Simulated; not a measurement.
## MgF2 (Sellaite): given cell or relaxed cell?

How far does the choice of cell move the gap? The case is MgF2 (Sellaite).

Calculated with an electronic-structure code; PBE, HSE06 and G0W0, plane waves, PAW.

Report form: the programs' logs are mostly left out.

## 1. The structure

Symmetry: P4_2/mnm, No. 136, tetragonal system. Conventional cell: a = 4.625 Å, b = 4.625 Å, c = 3.052 Å, α = 90.00°, β = 90.00°, γ = 90.00°. Nearest to Mg lie 6 F at 1.98 to 2.00 Å. F has 3 Mg at 1.98 to 2.00 Å nearest. Farther neighbours and most contacts between anions are not listed.

The cell and positions come from the Crystallography Open Database and are kept as given unless a step says otherwise. The default PAW set here is soft_2. Its files were made with PBE.

## 2. PBE bands at the given cell

The cheap functional maps the bands first; the places of the edges decide which points the dearer methods must see.

This step: DFT, PBE, plane waves, PAW.

input.yaml reads:

```yaml
crystal:
  lattice:
    - [4.625, 0.0, 0.0]
    - [0.0, 4.625, 0.0]
    - [0.0, 0.0, 3.052]
  atoms:
    - { symbol: Mg, position: [0.0, 0.0, 0.0] }
    - { symbol: Mg, position: [0.5, 0.5, 0.5] }
    - { symbol: F, position: [0.303, 0.303, 0.0] }
    - { symbol: F, position: [0.197, 0.803, 0.5] }
    - { symbol: F, position: [0.697, 0.697, 0.0] }
    - { symbol: F, position: [0.803, 0.197, 0.5] }
kpoints:
  mp_grid: { grid: [6, 6, 8] }
  band_path:
    path:
      - [[0.0, 0.0, 0.0], [0.0, 0.5, 0.0], [0.5, 0.5, 0.0], [0.0, 0.0, 0.0], [0.0, 0.0, 0.5], [0.0, 0.5, 0.5], [0.5, 0.5, 0.5], [0.0, 0.0, 0.5]]
      - [[0.0, 0.5, 0.0], [0.0, 0.5, 0.5]]
      - [[0.5, 0.5, 0.0], [0.5, 0.5, 0.5]]
    npoints: 10
hamiltonian:
  xc: pbe
scf:
  occupations: { method: fermi_dirac, width: 0.02 }
  n_extra_bands: 6
output:
  eigenvalues: true
  forces: true
  stress: true
  write_density: true
  write_potential: true
  elf: true
  volumetric_format: npy
```

Started as:

```console
$ dft run input.yaml --threads 8 --pin off --max-ram 55296MiB --backend cuda --events-out ev --progress --plain --runs-dir out --devices 1 --max-vram 24GiB  # rebuilt from the run's record
```

Wall time 1.8 s (1 × NVIDIA H100 80GB HBM3 with 8 threads of AMD EPYC 7R13 (Zen 3), shared host); peak memory 0.99 GiB.

This step gave:

```
pressure             : 4.550 GPa
filled bands         : 24
gap                  : 7.134 eV
valence top at       : Γ
conduction bottom at : Γ
least direct gap     : 7.134 eV
```

The gap is direct, at Γ. The pressure of 5 GPa says that this functional would expand the cell; it is kept.

## 3. Relaxing cell and ions

A relaxation at this level of theory: leftover forces would pass straight into the levels.

input.yaml, the sections that differ from step 2:

```yaml
kpoints:
  mp_grid: { grid: [4, 4, 8] }
scf:
  occupations: { method: fermi_dirac, width: 0.02 }
relax:
  f_tol: 0.01
  max_steps: 60
  cell: {}
# crystal, hamiltonian: as in step 2
# output: removed
```

Run time: 2.8 s. Hardware: 1 × NVIDIA H100 80GB HBM3 with 8 threads; peak memory 1 GiB.

Relaxation path:

| step | energy less that of the first step (eV) | largest force component (eV/Å) | pressure (GPa) | volume (Å³) |
| --- | --- | --- | --- | --- |
| 1 | 0.0000 | 0.0166 | 4.55 | 65.28 |
| 2 | -0.0187 | 0.0014 | 2.70 | 66.31 |
| 3 | -0.0259 | 0.0056 | 0.11 | 67.87 |
| 4 | -0.0257 | 0.0032 | 0.00 | 67.94 |
| 5* | -0.0400 | 0.0030 | 0.45 | 67.94 |
| 6 | -0.0393 | 0.0004 | 0.04 | 68.23 |
| 7 | -0.0392 | 0.0004 | 0.00 | 68.26 |
| 8* | -0.0407 | 0.0004 | 0.02 | 68.26 |

Relaxation steps marked * repeat the geometry before them on a plane-wave basis chosen anew for their cell, so energy and pressure can jump there.

Forces are held to the 16 operations that the run works with; a distortion that breaks them can't arise in this run.

| conventional cell, symmetrised | before | after | change |
| --- | --- | --- | --- |
| a (Å) | 4.625 | 4.698 | +1.6 % |
| b (Å) | 4.625 | 4.698 | +1.6 % |
| c (Å) | 3.052 | 3.093 | +1.3 % |
| volume (Å³/atom) | 10.88 | 11.38 | +4.6 % |

The relaxed structure:

```xyz
6
Lattice="4.6977 0.0000 0.0000 0.0000 4.6977 0.0000 0.0000 0.0000 3.0930" Properties=species:S:1:pos:R:3 pbc="T T T"
Mg    0.0000    0.0000    0.0000
Mg    2.3488    2.3488    1.5465
F     1.4260    1.4260    0.0000
F     0.9228    3.7749    1.5465
F     3.2716    3.2716    0.0000
F     3.7749    0.9228    1.5465
```

## 4. PBE at the relaxed cell

input.yaml reads:

```yaml
crystal:
  lattice:
    - [4.6976714937, 0.0, 0.0]
    - [0.0, 4.6976714937, 0.0]
    - [0.0, 0.0, 3.0929766889]
  atoms:
    - { symbol: Mg, position: [0.0, 0.0, 0.0] }
    - { symbol: Mg, position: [0.5, 0.5, 0.5] }
    - { symbol: F, position: [0.3035622336, 0.3035622336, 0.0] }
    - { symbol: F, position: [0.1964377664, 0.8035622336, 0.5] }
    - { symbol: F, position: [0.6964377664, 0.6964377664, 0.0] }
    - { symbol: F, position: [0.8035622336, 0.1964377664, 0.5] }
kpoints:
  mp_grid: { grid: [6, 6, 8] }
  band_path:
    path:
      - [[0.0, 0.0, 0.0], [0.0, 0.5, 0.0], [0.5, 0.5, 0.0], [0.0, 0.0, 0.0], [0.0, 0.0, 0.5], [0.0, 0.5, 0.5], [0.5, 0.5, 0.5], [0.0, 0.0, 0.5]]
      - [[0.0, 0.5, 0.0], [0.0, 0.5, 0.5]]
      - [[0.5, 0.5, 0.0], [0.5, 0.5, 0.5]]
    npoints: 10
hamiltonian:
  xc: pbe
scf:
  occupations: { method: fermi_dirac, width: 0.02 }
  n_extra_bands: 6
output:
  eigenvalues: true
  forces: true
  stress: true
```

The job ended after 1.8 s (1 × NVIDIA H100 80GB HBM3 with 8 threads; peak memory 0.99 GiB; 2.9 s of CPU time).

Numbers from this step:

```yaml
pressure: 0.02022 GPa
gap: 6.835 eV
valence_top_at: Γ
conduction_bottom_at: Γ
least_direct_gap: 6.835 eV
```

The gap is direct, at Γ.

## 5. HSE06 at the relaxed cell

The screened hybrid is the usual rung above semilocal functionals: a quarter of exact exchange, cut off beyond a few ångström.

This step: DFT, HSE06, plane waves, PAW.

input.yaml reads:

```yaml
crystal:
  lattice:
    - [4.6976714937, 0.0, 0.0]
    - [0.0, 4.6976714937, 0.0]
    - [0.0, 0.0, 3.0929766889]
  atoms:
    - { symbol: Mg, position: [0.0, 0.0, 0.0] }
    - { symbol: Mg, position: [0.5, 0.5, 0.5] }
    - { symbol: F, position: [0.3035622336, 0.3035622336, 0.0] }
    - { symbol: F, position: [0.1964377664, 0.8035622336, 0.5] }
    - { symbol: F, position: [0.6964377664, 0.6964377664, 0.0] }
    - { symbol: F, position: [0.8035622336, 0.1964377664, 0.5] }
kpoints:
  mp_grid: { grid: [4, 4, 6] }
  band_path:
    path:
      - [0.0, 0.0, 0.0]
      - [0.0, 0.5, 0.0]
      - [0.5, 0.5, 0.0]
      - [0.0, 0.0, 0.5]
      - [0.0, 0.5, 0.5]
      - [0.5, 0.5, 0.5]
    npoints: 1
hamiltonian:
  xc: hse06
scf:
  occupations: { method: fixed }
  n_extra_bands: 6
output:
  eigenvalues: true
```

The job ended after 5.3 s (1 × NVIDIA H100 80GB HBM3 with 8 threads; peak memory 1.4 GiB).

This step gave:

* gap: 9.129 eV
* valence top at: Γ
* conduction bottom at: Γ
* least direct gap: 9.129 eV

The gap stands +2.29 eV against PBE.

## 6. G0W0 at the relaxed cell

G0W0 replaces the xc potential by the self-energy, built once from these orbitals. Only a window of levels is corrected, while the sums run over the empty bands that the input names.

This step: G0W0 on PBE, plane waves, PAW.

Edit input.yaml of step 5 so:

```diff
@@ -14,17 +14,11 @@
   mp_grid: { grid: [4, 4, 6] }
-  band_path:
-    path:
-      - [0.0, 0.0, 0.0]
-      - [0.0, 0.5, 0.0]
-      - [0.5, 0.5, 0.0]
-      - [0.0, 0.0, 0.5]
-      - [0.0, 0.5, 0.5]
-      - [0.5, 0.5, 0.5]
-    npoints: 1
 hamiltonian:
-  xc: hse06
+  xc: pbe
 scf:
   occupations: { method: fixed }
-  n_extra_bands: 6
-output:
-  eigenvalues: true
+gw:
+  n_empty_bands: 203
+  ecut_chi: 120
+  qp_bands: [v2, c2]
+  qp_kpoints: band_edges
+  screening: { model: contour_deformation }
```

Run time: 7.1 s. Hardware: 1 × NVIDIA H100 80GB HBM3 with 8 threads; peak memory 1.4 GiB; 20 s of CPU time.

Numbers from this step:

* bands summed: 227
* RPA ε∞ on this mesh (eigenvalues): 1.924, 1.924, 1.956
* plane waves in the screening matrix: 197
* G0W0 gap on the mesh: 10.89 eV
* k of the valence top: 0, 0, 0
* k of the conduction bottom: 0, 0, 0
* starting gap on the mesh: 6.836 eV
* least direct G0W0 gap on the computed points: 10.89 eV

The gap on the mesh goes from 6.84 eV to 10.89 eV, a correction of +4.06 eV. Between the two edge states, bare exchange in place of the xc potential would open the gap by 12.60 eV, and correlation takes back 8.54 eV.

## 7. G0W0 at the given cell

input.yaml reads:

```yaml
crystal:
  lattice:
    - [4.625, 0.0, 0.0]
    - [0.0, 4.625, 0.0]
    - [0.0, 0.0, 3.052]
  atoms:
    - { symbol: Mg, position: [0.0, 0.0, 0.0] }
    - { symbol: Mg, position: [0.5, 0.5, 0.5] }
    - { symbol: F, position: [0.303, 0.303, 0.0] }
    - { symbol: F, position: [0.197, 0.803, 0.5] }
    - { symbol: F, position: [0.697, 0.697, 0.0] }
    - { symbol: F, position: [0.803, 0.197, 0.5] }
kpoints:
  mp_grid: { grid: [4, 4, 6] }
hamiltonian:
  xc: pbe
scf:
  occupations: { method: fixed }
gw:
  n_empty_bands: 194
  ecut_chi: 120
  qp_bands: [v2, c2]
  qp_kpoints: band_edges
  screening: { model: contour_deformation }
```

It took 6.6 s on 1 × NVIDIA H100 80GB HBM3 with 8 threads; peak memory 1.4 GiB.

Numbers from this step:

```yaml
bands_summed: 218
rpa_eps_infinity_on_this_mesh_eigenvalues: 1.932, 1.932, 1.964
plane_waves_in_the_screening_matrix: 189
g0w0_gap_on_the_mesh: 11.24 eV
k_of_the_valence_top: 0, 0, 0
k_of_the_conduction_bottom: 0, 0, 0
starting_gap_on_the_mesh: 7.135 eV
least_direct_g0w0_gap_on_the_computed_points: 11.24 eV
```

The gap on the mesh goes from 7.13 eV to 11.24 eV, a correction of +4.10 eV. Between the two edge states, bare exchange in place of the xc potential would open the gap by 12.67 eV, and correlation takes back 8.56 eV.

## 8. Together

G0W0 rows are gaps on the mesh, lowered by the amount that the mesh misses the start's edges, a rough step that assumes the same correction there.

| level | given cell (eV) | relaxed cell (eV) | change (eV) |
| --- | --- | --- | --- |
| PBE | 7.13 | 6.84 | −0.30 |
| HSE06 | - | 9.13 | - |
| G0W0@PBE | 11.24 | 10.89 | −0.34 |

## 9. Results

```
volume change          : +4.6 %
PBE, given cell        : 7.13 eV
PBE, relaxed cell      : 6.84 eV
HSE06, relaxed cell    : 9.13 eV
G0W0@PBE, relaxed cell : 10.89 eV
G0W0@PBE, given cell   : 11.24 eV
known limits           : not at the basis limit
```

**Reading.** Relaxation changes the volume by +4.6 % and the gap by −0.30 eV (PBE) and −0.34 eV (G0W0@PBE). Bands and cutoff are finite, so the gap is not at the basis limit. The miss can reach some tenths of an eV and take either sign; the mesh is an error of its own.

[Paths, hosts, dates, memory and timing lines, banners, echoed tables and standing remarks are left out of the program output.]

[Logs are printed without paths, hosts, clocks, repeated set-up lines and the standing remarks that a program may print on its own settings, such as how far it seeks lower states.]

[Runs of the session that timed out or met a known fault of the program may be left out.]

[Cells called generated may have been cut or substituted from an entry of the Crystallography Open Database or the Materials Project.]

[Hosts, paths, dates, database ids (printed as entryN), source tags and the programs' standing remarks are cut or masked in the printed files.]
